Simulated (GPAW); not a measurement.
Entries from a set of simulations; values are calculated unless marked as measured. Some values are withheld and marked by numbers in brackets.

### Quasiparticle gap of BaO (P6_3/mmc) in GPAW

Symmetry: P6_3/mmc, No. 194, hexagonal system. The conventional cell has a = 3.819 Å, b = 3.819 Å, c = 6.654 Å, α = 90.00°, β = 90.00°, γ = 120.00°. Ba has 6 O at 2.76 Å nearest. Nearest to O lie 6 Ba at 2.76 Å. Farther neighbours and most contacts between anions are not listed.

```xyz
4
Lattice="3.8186 0.0000 0.0000 -1.9093 3.3070 0.0000 0.0000 0.0000 6.6542" Properties=species:S:1:pos:R:3 pbc="T T T"
Ba    0.0000    2.2047    1.6635
Ba    1.9093    1.1023    4.9906
O     0.0000    0.0000    3.3271
O     0.0000    0.0000    0.0000
```

```yaml
method: DFT, LDA, plane waves, PAW (and 1 further level or step)
program: GPAW 26.7.0
settings_of_one_run: cutoff 600 eV, GPAW PAW setups 1.2.1 data release, 3×3×2 k-mesh, nbands 146
cost: 3 runs, 38 s in all on 4 MPI ranks of Intel Xeon 6975P-C (Granite Rapids), shared host (the runs of this entry)
notes: The cell and positions are those that the Materials Project relaxed with its own functionals (PBE, PBE+U or r2SCAN), kept fixed. This is not the form that BaO usually takes at ambient conditions. Limits: no spin-orbit coupling. Only 2 of the mesh’s irreducible points were corrected, so a valley elsewhere could overtake. Bands and cutoff are finite, so the gap is not at the basis limit. The miss can reach some tenths of an eV and take either sign; the mesh is an error of its own. The 3×3×2 mesh is coarse for this cell, which bears on the long-range parts of exchange and screening.
lda_gap: [1]
g0w0_gap_on_the_mesh: 3.66 eV
g0w0_gap_over_the_zone_rigid_shift: [2]
gw_settings: 3×3×2 mesh, 136 bands, screening to 80 eV, Godby-Needs plasmon pole
known_limits: not at the basis limit; no spin-orbit coupling; coarse k mesh
```

**Question.** What are the withheld values?

[1] LDA gap (BaO): 2.30 eV, indirect. A denser mesh or path gives a starting gap of 2.30 eV: the GW mesh misses a band edge, so its gaps are not the fundamental one.
[2] G0W0 gap over the zone (rigid shift) (BaO): 3.40 eV. The mesh misses the band edges by 0.27 eV in all; a rigid shift gives 3.40 eV for the zone.

[Paths, hosts, dates, memory and timing lines, banners, echoed tables and standing remarks are left out of the program output.]

[Logs are printed without paths, hosts, clocks, repeated set-up lines and the standing remarks that a program may print on its own settings, such as how far it seeks lower states.]

[Runs of the session that timed out or met a known fault of the program may be left out.]

[Hosts, paths, dates, database ids (printed as entryN), source tags and the programs' standing remarks are cut or masked in the printed files.]
